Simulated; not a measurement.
**S_Cd (0) in a 54-atom cell of CdS (F-43m)**

How does the lattice of CdS (F-43m) respond to S_Cd at charge 0, and which states lie at the filling edge? The model is a cell of 54 host atoms with 1 Cd taken out and 1 S put in.

Method: plane-wave PAW DFT, r2SCAN; relaxation and single points of a defect supercell.

## (1) The structure

The cell holds 54 atoms: 26 Cd and 28 S. Cell: a = 12.471 Å, b = 12.471 Å, c = 12.471 Å, α = 60.0°, β = 60.0°, γ = 60.0°. It derives from CdS (space group F-43m). Nearest the centre at fractional (0.667, 0.333, 0.667): S47 at 0.00 Å, S40 at 2.55 Å, S22 at 2.55 Å, S28 at 2.55 Å, S24 at 2.55 Å, Cd45 at 4.16 Å, Cd37 at 4.16 Å, Cd51 at 4.16 Å.

Known beforehand: the electronic dielectric constant, 6.49, and the static one, 10.34, computed on the host (DFPT, PBEsol, on the r2SCAN cell), and a cell off the functional's own equilibrium shifts the ionic part.

The cell's shortest repeat is 12.5 Å.

The total moment is held at 2 μB.

## (2) Relaxation, r2SCAN

Each atom starts 0.05 Å or so off its site in a random direction: a symmetric start keeps its symmetry, and would miss off-centre moves and Jahn–Teller distortions. Forces are taken at one point at (¼, ¼, ¼). The moment is locked at 2 μB to get this spin state; other moments, where tried, are runs of their own.

Contents of q0_M2.relax/input.yaml:

```yaml
crystal:
  lattice:
    - [0.0, 8.81802939, 8.81802939]
    - [8.81802939, 0.0, 8.81802939]
    - [8.81802939, 8.81802939, 0.0]
  atoms:
    - { symbol: Cd, position: [0.0, 0.0, 0.0] }
    - { symbol: S, position: [0.25, 0.25, 0.25] }
    - { symbol: Cd, position: [0.0, 0.0, 0.33333333] }
    - { symbol: S, position: [0.25, 0.25, 0.58333333] }
    - { symbol: Cd, position: [0.0, 0.0, 0.66666667] }
    - { symbol: S, position: [0.25, 0.25, 0.91666667] }
    - { symbol: Cd, position: [0.0, 0.33333333, 0.0] }
    - { symbol: S, position: [0.25, 0.58333333, 0.25] }
    - { symbol: Cd, position: [0.0, 0.33333333, 0.33333333] }
    - { symbol: S, position: [0.25, 0.58333333, 0.58333333] }
    - { symbol: Cd, position: [0.0, 0.33333333, 0.66666667] }
    - { symbol: S, position: [0.25, 0.58333333, 0.91666667] }
    - { symbol: Cd, position: [0.0, 0.66666667, 0.0] }
    - { symbol: S, position: [0.25, 0.91666667, 0.25] }
    - { symbol: Cd, position: [0.0, 0.66666667, 0.33333333] }
    - { symbol: S, position: [0.25, 0.91666667, 0.58333333] }
    - { symbol: Cd, position: [0.0, 0.66666667, 0.66666667] }
    - { symbol: S, position: [0.25, 0.91666667, 0.91666667] }
    - { symbol: Cd, position: [0.33333333, 0.0, 0.0] }
    - { symbol: S, position: [0.58333333, 0.25, 0.25] }
    - { symbol: Cd, position: [0.33333333, 0.0, 0.33333333] }
    - { symbol: S, position: [0.58333333, 0.25, 0.58333333] }
    - { symbol: Cd, position: [0.33333333, 0.0, 0.66666667] }
    - { symbol: S, position: [0.58333333, 0.25, 0.91666667] }
    - { symbol: Cd, position: [0.33333333, 0.33333333, 0.0] }
    - { symbol: S, position: [0.58333333, 0.58333333, 0.25] }
    - { symbol: Cd, position: [0.33333333, 0.33333333, 0.33333333] }
    - { symbol: S, position: [0.58333333, 0.58333333, 0.58333333] }
    - { symbol: Cd, position: [0.33333333, 0.33333333, 0.66666667] }
    - { symbol: S, position: [0.58333333, 0.58333333, 0.91666667] }
    - { symbol: Cd, position: [0.33333333, 0.66666667, 0.0] }
    - { symbol: S, position: [0.58333333, 0.91666667, 0.25] }
    - { symbol: Cd, position: [0.33333333, 0.66666667, 0.33333333] }
    - { symbol: S, position: [0.58333333, 0.91666667, 0.58333333] }
    - { symbol: Cd, position: [0.33333333, 0.66666667, 0.66666667] }
    - { symbol: S, position: [0.58333333, 0.91666667, 0.91666667] }
    - { symbol: Cd, position: [0.66666667, 0.0, 0.0] }
    - { symbol: S, position: [0.91666667, 0.25, 0.25] }
    - { symbol: Cd, position: [0.66666667, 0.0, 0.33333333] }
    - { symbol: S, position: [0.91666667, 0.25, 0.58333333] }
    - { symbol: Cd, position: [0.66666667, 0.0, 0.66666667] }
    - { symbol: S, position: [0.91666667, 0.25, 0.91666667] }
    - { symbol: Cd, position: [0.66666667, 0.33333333, 0.0] }
    - { symbol: S, position: [0.91666667, 0.58333333, 0.25] }
    - { symbol: Cd, position: [0.66666667, 0.33333333, 0.33333333] }
    - { symbol: S, position: [0.91666667, 0.58333333, 0.58333333] }
    - { symbol: S, position: [0.66666667, 0.33333333, 0.66666667] }
    - { symbol: S, position: [0.91666667, 0.58333333, 0.91666667] }
    - { symbol: Cd, position: [0.66666667, 0.66666667, 0.0] }
    - { symbol: S, position: [0.91666667, 0.91666667, 0.25] }
    - { symbol: Cd, position: [0.66666667, 0.66666667, 0.33333333] }
    - { symbol: S, position: [0.91666667, 0.91666667, 0.58333333] }
    - { symbol: Cd, position: [0.66666667, 0.66666667, 0.66666667] }
    - { symbol: S, position: [0.91666667, 0.91666667, 0.91666667] }
  host:
    repeats: [3, 3, 3]
    atoms:
      - { symbol: Cd, position: [0.0, 0.0, 0.0] }
      - { symbol: S, position: [0.75, 0.75, 0.75] }
basis:
  ecutwfc: 500
  xc_grid: 2
hamiltonian:
  xc: r2scan
  pseudopotentials: { kind: paw, paw: { folder: soft_1 } }
kpoints:
  mp_grid: { grid: [1, 1, 1], shift: [0.25, 0.25, 0.25] }
magnetization:
  spin_polarized: true
  initial_magnetization: 2
  spin_locking: { lock_magnetization: hard }
scf:
  occupations: { method: fixed }
  max_iter: 100
output:
  forces: true
  charged_corrections:
    epsilon: 6.49
    static_epsilon: 10.34
    defect_position: [0.666667, 0.333333, 0.666667]
relax:
  f_tol: 0.02
  max_steps: 80
  random_displacement: { amplitude: 0.05, seed: 2309 }
checkpoint:
  write: "../q0_M2.relax.run"
  compress: false
  write_wavefunctions: true
  write_every: 100000
```

The run is started by

```bash
$ dft run input.yaml --threads 5 --pin off --max-ram 37683MiB --backend cuda --events-out ev --progress --plain --runs-dir out
```

Numbers of over 12 decimals in the logs are rounded to 6 here.

The log of the run:

```text
[... repeated set-up lines and file paths are left out, and long positions are rounded to six places ...]
Warning: This run holds its total moment fixed (magnetization.spin_locking.lock_magnetization: hard) and mixes its density by anderson or broyden (scf.mixing.algorithm, typed or taken by auto). [...]
Engine: dft, x86_64-unknown-linux-gnu
Pseudopotentials: kind: paw
Pseudopotential: Cd, paw, valence charge 20, recommended cutoff 500 eV (meta_gga), soft_1/Cd.paw
Pseudopotential: S, paw, valence charge 6, recommended cutoff 500 eV (meta_gga), soft_1/S.paw
Functional definition: r2SCAN
  parameter k0 = 0.174
  parameter k1 = 0.065
  parameter a1 = 4.9479
  exchange = r2scan_x(k0 = k0, k1 = k1, a1 = a1)
  correlation = r2scan_c
device memory: the entry about to start is reckoned to put 9.9 GiB on a device that reports 63.4 GiB free
GPU FFT provider: cuFFT
GPU libraries: cuBLAS 13.8.2, cuFFT 12.4.0, cuSOLVER 12.3.4
Crystal: 54 atoms, lattice volume = 1371.338 Å³
Basis set: ecut = 500 eV, 34717 PW (Γ), exchange–correlation on 192×192×192 points (8 copies of the dense FFT grid, shifted against one another)
Bands: 414, of which v1, the nominal top of the filled ones, is band 344 counted from 1 (343 counted from 0)
Symmetry: 1 space group operations
k-points: 1
Non-local potential: Cd, projectors of the file, l = 0: 3, l = 1: 2, l = 2: 2, l = 3: 1
Non-local potential: S, projectors of the file, l = 0: 2, l = 1: 2, l = 2: 1
PAW form: soft (Blöchl's): semilocal exchange-correlation on the pseudo side does not see the compensation charge
PAW frozen core: Cd, regenerated for the run's functional (the file was generated under x = pbe(κ = 0.804, μ = 0.219515), c = pbe(β = 0.066725))
PAW frozen core: S, regenerated for the run's functional (the file was generated under x = pbe(κ = 0.804, μ = 0.219515), c = pbe(β = 0.066725))
PAW one-centre angular grid: Cd, 590 points (default); XC on 160 Gauss nodes
PAW one-centre angular grid: S, 302 points (default); XC on 160 Gauss nodes
Initial density: superposition of atomic densities (chi_scale 0.1, normalization cell, long waves kept (reshape's long-wave potential 0.31 eV rms))
Starting moments: Σ|m| = 2 μB on 54 of 54 sites
Initial wavefunctions: pseudopotential atomic-orbital guess
GPU buffer pool allocated for 884736 grid points (all kernels)
GPU transforms: local potential: pruned to the plane-wave sphere, on 90×90×90; band sums: pruned to the plane-wave sphere, on 96×96×96
Functional: x = r2scan, c = r2scan; τ floored in thin density (d = 2e-4 eV/Å³)
SCF iter   1: F=—  HF=-240377.319930 eV  |F-HF|=—  |Δ(HF+E_count)|=         —  Δρ=1.97e-2 (↑1.74e-2 ↓1.97e-2)  dr2=4.39e1  dr2_τ=1.84e-1  dr2_m=3.41e-2  M=2.000 μB ∫|m|=2.000 μB  β_m=1.20  ethr=3.10e-3  ⟨swp⟩=5.0  Hψ=2402  notcnv=0  defer=126
preconditioner: auto → Resta (q_TF=auto, 2.432 Å⁻¹)  ε∞=4.2  [insulator: Δε(μ)=0.233 eV  Ē_g=12.253 eV  n_scr=330 (ndim 8)  ℏωp=22.0 eV  f_vac=0.076  ε∞_Penn≈4.2]
spin=Collinear: Resta preconditioning applied to the charge; magnetization (m = ρ↑ − ρ↓) channel mixes plain (no charge-response kernel on spin).
SCF iter   2: F=—  HF=-240372.756170 eV  |F-HF|=—  |Δ(HF+E_count)|=    4.56e0  Δρ=1.16e-2 (↑1.15e-2 ↓1.16e-2)  dr2=9.24e0  dr2_τ=1.10e-1  dr2_m=7.24e-2  M=2.000 μB ∫|m|=2.075 μB  β_m=1.20  ethr=3.10e-3  ⟨swp⟩=3.0  Hψ=1412  notcnv=0  defer=134  κ⁻¹=1.0e0(r=1)
SCF iter   3: F=—  HF=-240373.048045 eV  |F-HF|=—  |Δ(HF+E_count)|=   2.92e-1  Δρ=7.78e-3 (↑7.78e-3 ↓6.67e-3)  dr2=2.36e0  dr2_τ=3.06e-2  dr2_m=5.97e-2  M=2.000 μB ∫|m|=2.158 μB  β_m=1.20  ethr=1.34e-3  ⟨swp⟩=3.0  Hψ=1409  notcnv=0  defer=135  κ⁻¹=4.8e-2(r=2)
SCF iter   4: F=—  HF=-240373.262322 eV  |F-HF|=—  |Δ(HF+E_count)|=   2.14e-1  Δρ=4.90e-3 (↑4.90e-3 ↓4.90e-3)  dr2=1.14e0  dr2_τ=1.19e-2  dr2_m=1.93e-3  M=2.000 μB ∫|m|=2.194 μB  β_m=1.20  ethr=3.44e-4  ⟨swp⟩=3.0  Hψ=1298  notcnv=0  defer=135  κ⁻¹=1.4e-2(r=3)
SCF iter   5: F=—  HF=-240373.371671 eV  |F-HF|=—  |Δ(HF+E_count)|=   1.09e-1  Δρ=1.90e-3 (↑1.90e-3 ↓1.77e-3)  dr2=1.64e-1  dr2_τ=1.59e-3  dr2_m=1.17e-2  M=2.000 μB ∫|m|=2.260 μB  β_m=1.20  ethr=1.65e-4  ⟨swp⟩=3.0  Hψ=1190  notcnv=0  defer=136  κ⁻¹=2.1e-3(r=4)
SCF iter   6: F=—  HF=-240373.432949 eV  |F-HF|=—  |Δ(HF+E_count)|=   6.13e-2  Δρ=9.81e-4 (↑9.81e-4 ↓8.47e-4)  dr2=4.06e-2  dr2_τ=3.89e-4  dr2_m=9.22e-4  M=2.000 μB ∫|m|=2.193 μB  β_m=1.20  ethr=2.38e-5  ⟨swp⟩=3.5  Hψ=1671  notcnv=0  defer=136  κ⁻¹=7.1e-4(r=5)
SCF iter   7: F=—  HF=-240373.416889 eV  |F-HF|=—  |Δ(HF+E_count)|=   1.61e-2  Δρ=8.20e-4 (↑8.20e-4 ↓5.56e-4)  dr2=2.58e-2  dr2_τ=1.54e-4  dr2_m=6.02e-4  M=2.000 μB ∫|m|=2.198 μB  β_m=1.20  ethr=5.89e-6  ⟨swp⟩=3.0  Hψ=1619  notcnv=0  defer=136  κ⁻¹=1.9e-4(r=6)
SCF iter   8: F=—  HF=-240373.426569 eV  |F-HF|=—  |Δ(HF+E_count)|=   9.68e-3  Δρ=6.22e-4 (↑6.22e-4 ↓4.48e-4)  dr2=1.59e-2  dr2_τ=5.53e-5  dr2_m=1.81e-4  M=2.000 μB ∫|m|=2.211 μB  β_m=1.20  ethr=3.75e-6  ⟨swp⟩=3.0  Hψ=1427  notcnv=0  defer=136  κ⁻¹=5.9e-5(r=7)
SCF iter   9: F=—  HF=-240373.431288 eV  |F-HF|=—  |Δ(HF+E_count)|=   4.72e-3  Δρ=3.13e-4 (↑1.67e-4 ↓3.13e-4)  dr2=2.37e-3  dr2_τ=2.09e-5  dr2_m=2.85e-4  M=2.000 μB ∫|m|=2.220 μB  β_m=1.20  ethr=2.31e-6  ⟨swp⟩=3.0  Hψ=1641  notcnv=0  defer=136  κ⁻¹=2.3e-5(r=8)
SCF iter  10: F=—  HF=-240373.434544 eV  |F-HF|=—  |Δ(HF+E_count)|=   3.26e-3  Δρ=4.38e-4 (↑4.38e-4 ↓1.38e-4)  dr2=3.67e-3  dr2_τ=3.91e-5  dr2_m=7.96e-4  M=2.000 μB ∫|m|=2.213 μB  β_m=1.20  ethr=3.45e-7  ⟨swp⟩=3.0  Hψ=1733  notcnv=0  defer=133  κ⁻¹=4.7e-5(r=8)
SCF iter  11: F=—  HF=-240373.435839 eV  |F-HF|=—  |Δ(HF+E_count)|=   1.30e-3  Δρ=3.81e-4 (↑3.81e-4 ↓1.25e-4)  dr2=3.01e-3  dr2_τ=2.83e-5  dr2_m=5.28e-4  M=2.000 μB ∫|m|=2.208 μB  β_m=1.20  ethr=3.45e-7  ⟨swp⟩=3.0  Hψ=1585  notcnv=0  defer=133  κ⁻¹=5.2e-5(r=8)
SCF iter  12: F=—  HF=-240373.436825 eV  |F-HF|=—  |Δ(HF+E_count)|=   9.86e-4  Δρ=2.77e-4 (↑2.77e-4 ↓1.16e-4)  dr2=1.77e-3  dr2_τ=1.46e-5  dr2_m=2.54e-4  M=2.000 μB ∫|m|=2.200 μB  β_m=1.20  ethr=3.45e-7  ⟨swp⟩=3.0  Hψ=1585  notcnv=0  defer=136  κ⁻¹=2.6e-5(r=8)
SCF iter  13: F=—  HF=-240373.437747 eV  |F-HF|=—  |Δ(HF+E_count)|=   9.22e-4  Δρ=9.06e-5 (↑9.06e-5 ↓7.46e-5)  dr2=3.13e-4  dr2_τ=2.39e-6  dr2_m=1.91e-5  M=2.000 μB ∫|m|=2.186 μB  β_m=1.20  ethr=2.57e-7  ⟨swp⟩=3.5  Hψ=1669  notcnv=0  defer=136  κ⁻¹=2.1e-4(r=8)
SCF iter  14: F=—  HF=-240373.437869 eV  |F-HF|=—  |Δ(HF+E_count)|=   1.22e-4  Δρ=5.16e-5 (↑5.16e-5 ↓3.46e-5)  dr2=6.38e-5  dr2_τ=4.80e-7  dr2_m=6.65e-6  M=2.000 μB ∫|m|=2.183 μB  β_m=1.20  ethr=4.55e-8  ⟨swp⟩=3.0  Hψ=1665  notcnv=0  defer=136  κ⁻¹=8.0e-4(r=8)
[...]
SCF iter   4: F=—  HF=-240374.955632 eV  |F-HF|=—  |Δ(HF+E_count)|=   9.66e-3  Δρ=1.96e-4 (↑1.66e-4 ↓1.96e-4)  dr2=1.21e-3  dr2_τ=1.47e-5  dr2_m=2.67e-5  M=2.000 μB ∫|m|=2.211 μB  β_m=1.20  ethr=1.23e-6  ⟨swp⟩=3.5  Hψ=1743  notcnv=0  defer=136  κ⁻¹=8.6e-4(r=3)
SCF iter   5: F=—  HF=-240374.938669 eV  |F-HF|=—  |Δ(HF+E_count)|=   1.70e-2  Δρ=9.05e-5 (↑9.03e-5 ↓9.05e-5)  dr2=4.38e-4  dr2_τ=3.41e-6  dr2_m=3.09e-6  M=2.000 μB ∫|m|=2.211 μB  β_m=1.20  ethr=1.75e-7  ⟨swp⟩=2.5  Hψ=1184  notcnv=0  defer=130  κ⁻¹=5.0e-4(r=4)
SCF iter   6: F=—  HF=-240374.939472 eV  |F-HF|=—  |Δ(HF+E_count)|=   8.03e-4  Δρ=3.85e-5 (↑3.85e-5 ↓3.50e-5)  dr2=6.78e-5  dr2_τ=8.13e-7  dr2_m=3.09e-6  M=2.000 μB ∫|m|=2.210 μB  β_m=1.20  ethr=6.36e-8  ⟨swp⟩=3.0  Hψ=1264  notcnv=0  defer=128  κ⁻¹=1.4e-4(r=5)
SCF iter   7: F=—  HF=-240374.957102 eV  |F-HF|=—  |Δ(HF+E_count)|=   1.76e-2  Δρ=2.39e-5 (↑2.24e-5 ↓2.39e-5)  dr2=2.38e-5  dr2_τ=2.28e-7  dr2_m=1.84e-7  M=2.000 μB ∫|m|=2.211 μB  β_m=1.20  ethr=9.85e-9  ⟨swp⟩=2.5  Hψ=1248  notcnv=0  defer=128  κ⁻¹=2.1e-5(r=6)
SCF iter   8: F=—  HF=-240374.957110 eV  |F-HF|=—  |Δ(HF+E_count)|=   7.96e-6  Δρ=1.21e-5 (↑1.21e-5 ↓1.11e-5)  dr2=4.83e-6  dr2_τ=6.76e-8  dr2_m=1.33e-7  M=2.000 μB ∫|m|=2.211 μB  β_m=1.20  ethr=3.46e-9  ⟨swp⟩=3.0  Hψ=1314  notcnv=0  defer=128  κ⁻¹=6.5e-6(r=7)
SCF iter   9: F=—  HF=-240374.957114 eV  |F-HF|=—  |Δ(HF+E_count)|=   3.49e-6  Δρ=6.26e-6 (↑5.95e-6 ↓6.26e-6)  dr2=1.56e-6  dr2_τ=1.66e-8  dr2_m=2.72e-8  M=2.000 μB ∫|m|=2.211 μB  β_m=1.20  ethr=7.02e-10  ⟨swp⟩=2.5  Hψ=1261  notcnv=0  defer=128  κ⁻¹=9.6e-7(r=8)
SCF iter  10: F=—  HF=-240374.957114 eV  |F-HF|=—  |Δ(HF+E_count)|=   7.77e-7  Δρ=3.30e-6 (↑3.30e-6 ↓2.97e-6)  dr2=4.58e-7  dr2_τ=3.82e-9  dr2_m=6.39e-9  M=2.000 μB ∫|m|=2.211 μB  β_m=1.20  ethr=2.27e-10  ⟨swp⟩=3.0  Hψ=1263  notcnv=0  defer=128  κ⁻¹=2.1e-5(r=8)
SCF iter  11: F=—  HF=-240374.957115 eV  |F-HF|=—  |Δ(HF+E_count)|=   2.75e-7  Δρ=1.53e-6 (↑1.30e-6 ↓1.53e-6)  dr2=1.16e-7  dr2_τ=8.94e-10  dr2_m=4.57e-9  M=2.000 μB ∫|m|=2.211 μB  β_m=1.20  ethr=6.66e-11  ⟨swp⟩=2.0  Hψ=1180  notcnv=0  defer=128  κ⁻¹=6.8e-6(r=8)
SCF iter  12: F=-240374.957115 eV  HF=-240374.957115 eV  |F-HF|=2.56e-9  |Δ(HF+E_count)|=   2.89e-8  Δρ=8.77e-7 (↑8.36e-7 ↓8.77e-7)  dr2=3.33e-8  dr2_τ=2.99e-10  dr2_m=7.24e-10  M=2.000 μB ∫|m|=2.211 μB  ethr=1.45e-11  ⟨swp⟩=4.0  Hψ=2391  notcnv=0
SCF 10 converged in 12 iterations: F = -240374.957115 eV  dr2 = 3.33e-8
relax step  10: F+E_penalty+E_count = -240374.95711473 eV  Δ(F+E_penalty+E_count) = -2.112e-3 eV  max|allowed force component| = 1.459e-2 eV/Å  Δτ_max = 0.0182 Å  (12 SCF iters, accepted)
NSCF: frozen V_eff on 1 k-points
the band table was solved once a step of the walk had ended and its energy, with any forces and stress, was formed, with the checks that follow a solve (4475 applications of the Hamiltonian). They found nothing against the state; [...]
iter 1 solved again at ethr=4.85e-12 eV; its pass at ethr=3.10e-3 eV (dr2=3.34e-8 eV) is discarded
SCF iter   1: F=—  HF=-240374.957115 eV  |F-HF|=—  |Δ(HF+E_count)|=         —  Δρ=8.77e-7 (↑8.36e-7 ↓8.77e-7)  dr2=3.33e-8  dr2_τ=2.99e-10  dr2_m=7.24e-10  M=2.000 μB ∫|m|=2.211 μB  β_m=1.20  ethr=4.85e-12  ⟨swp⟩=2.0  Hψ=2992  notcnv=0
SCF iter   2: F=-240374.957115 eV  HF=-240374.957115 eV  |F-HF|=1.11e-8  |Δ(HF+E_count)|=   5.47e-9  Δρ=6.31e-7 (↑6.31e-7 ↓6.25e-7)  dr2=1.85e-8  dr2_τ=1.41e-10  dr2_m=1.09e-10  M=2.000 μB ∫|m|=2.211 μB  ethr=4.83e-12  ⟨swp⟩=3.0  Hψ=2002  notcnv=0
SCF 11 converged in 2 iterations: F = -240374.957115 eV  dr2 = 1.85e-8
NSCF: frozen V_eff on 1 k-points
the band table was solved once a step of the walk had ended and its energy, with any forces and stress, was formed, with the checks that follow a solve (3376 applications of the Hamiltonian). They found nothing against the state; [...]
SCF converged after 2 iterations
Stability not checked: this state was not tested for a lower state beside it, because the mixer in use, unlike msr1, does not test its closes by its own steps (another_mixer; see scf.mixing.algorithm and scf.lower_state_search)
Magnetization: 2.0000 μB (345.0000 up, 343.0000 down)
Absolute magnetization: 2.2142 μB (∫|ρ↑−ρ↓|, with the PAW one-centre terms)
Spin contamination: 0.0105 ħ² per cell (⟨S²⟩ above its minimum at these occupations)
Per-site moments (μB) at R_I (Å): [(4.811493183664419e-6, 1.045578), (0.00855322, 1.044942), (3.292799209735603e-5, 1.047845), [... 51 left out ...]
Free energy (F): -240374.957115 eV
Harris-Foulkes:  -240374.957115 eV  (|F-HF|=1.11e-8)
Internal energy: -240374.957115 eV  (E = F + TS)
E sigma→0 (E₀):  -240374.957115 eV
Fermi energy:    6.447464 (↑ 6.447464, ↓ 6.180851) eV
--- Per-component energies (eV) ---
  E_band       = -14144.147401
  E_kinetic    = 14400.236061
  E_local      = -107908.234748  (includes V_loc(G=0)·N_el)
  E_nonlocal   = 4121.571559
  E_hartree    = 49102.260481
  E_xc         = -6208.249088
  E_vxc        = -8117.790880  (∫ρ·V_xc dr)
  E_paw        = -124446.668788  (= ΣΔE_a)
  E_vpaw       = -15349.307291  (= ΣTr[D̂ρ^β])
  E_aug_tail   = 0.000355  (compensation charges beyond the density's cutoff)
  E_vtau       = 504.856663  (kinetic-family band-sum trace: ∫τ·v_τ [+ j·A + Jᵃ·Aᵃ] dr)
  E_ewald      = -69418.115596
  E_core_change = -17.757351  (= ΣΔE_core)
  E_smearing   = -0.000000  (= −TS)
  E_closure    = 0.000000  (closes the sum)
  Σ components = -240374.957115   (vs F -240374.957115, Δ=0.00e0)
--- Forces (eV/Å), atoms counted from 1 ---
  atom   1  Cd    -0.00109808     0.00256290    -0.00074423
  atom   2  S     -0.00389505    -0.00054533     0.00289546
  [... 19 atoms left out ...]
  atom  22  S     -0.00727718    -0.00845537    -0.00540901
  [... 1 atom left out ...]
  atom  24  S      0.00305366    -0.00666864    -0.00175740
  atom  25  Cd     0.00069741     0.00203966    -0.00022960
  [... 2 atoms left out ...]
  atom  28  S     -0.01412543     0.00460181     0.00769947
  [... 8 atoms left out ...]
  atom  37  Cd     0.00290168     0.00479753    -0.00478906
  [... 2 atoms left out ...]
  atom  40  S      0.00119373    -0.00525496     0.00787445
  atom  41  Cd     0.00203494    -0.00077537     0.00042648
  [... 1 atom left out ...]
  atom  43  Cd     0.00069508    -0.00147848     0.00127576
  [... 3 atoms left out ...]
  atom  47  S     -0.00008231     0.01461497    -0.00351604
  [... 5 atoms left out ...]
  atom  53  Cd    -0.00159126     0.00063638     0.00230145
  [... 1 atom left out ...]
  max |Σ_I F_I| component: 3.95e-3 eV/Å
--- Band table (eV) ---
  k-point 0 ↑: bands = ["-98.1186", "-98.0826", "-98.0823", "-97.8841", [... 406 left out ...] "13.7787", "13.8292", "13.8763", "13.9062"]
  k-point 0 ↓: bands = ["-98.1122", "-98.0774", "-98.0770", "-97.8840", [... 406 left out ...] "13.7995", "13.8526", "13.8989", "13.9255"]
--- Relaxed structure (10 steps of the walk, 8 accepted, 0 SCFs on fresh bases) ---
  F+E_penalty+E_count = -240374.95711473 eV   max|allowed force component| = 1.459e-2 eV/Å
  atoms:
    - { symbol: Cd, position: [-0.000355, -0.002408, -0.000140] }
    - { symbol: S, position: [0.250929, 0.248241, 0.251056] }
    [... 19 atoms left out ...]
    - { symbol: S, position: [0.587713, 0.254728, 0.587606] }
    [... 1 atom left out ...]
    - { symbol: S, position: [0.584810, 0.246583, 0.917038] }
    - { symbol: Cd, position: [0.339067, 0.324996, 0.000798] }
    [... 2 atoms left out ...]
    - { symbol: S, position: [0.571503, 0.610245, 0.573010] }
    [... 8 atoms left out ...]
    - { symbol: Cd, position: [0.667874, 0.000803, -0.002975] }
    [... 2 atoms left out ...]
    - { symbol: S, position: [0.918085, 0.244613, 0.585027] }
    - { symbol: Cd, position: [0.668388, 0.006419, 0.668116] }
    [... 1 atom left out ...]
    - { symbol: Cd, position: [0.666751, 0.326628, 0.000502] }
    [... 3 atoms left out ...]
    - { symbol: S, position: [0.648571, 0.410385, 0.646585] }
    [... 5 atoms left out ...]
    - { symbol: Cd, position: [0.670269, 0.676292, 0.670729] }
    [... 1 atom left out ...]
```

Elapsed: 26 s, on 1 × NVIDIA H100 80GB HBM3 with 5 threads of AMD EPYC 7R13 (Zen 3), shared host; peak memory 3.4 GiB; 47 s of CPU time.

(Continued in part 2 of 2.)

[Logs are printed without paths, hosts, clocks, repeated set-up lines and the standing remarks that a program may print on its own settings, such as how far it seeks lower states.]

[Hosts, paths, dates, database ids (printed as entryN), source tags and the programs' standing remarks are cut or masked in the printed files.]

[A defect's name tells the site on which it was built; relaxed atoms can leave that site.]

[For some hosts the program warned that the k-mesh of the response run may be too coarse for force constants and the static dielectric constant; such warnings are not shown here.]
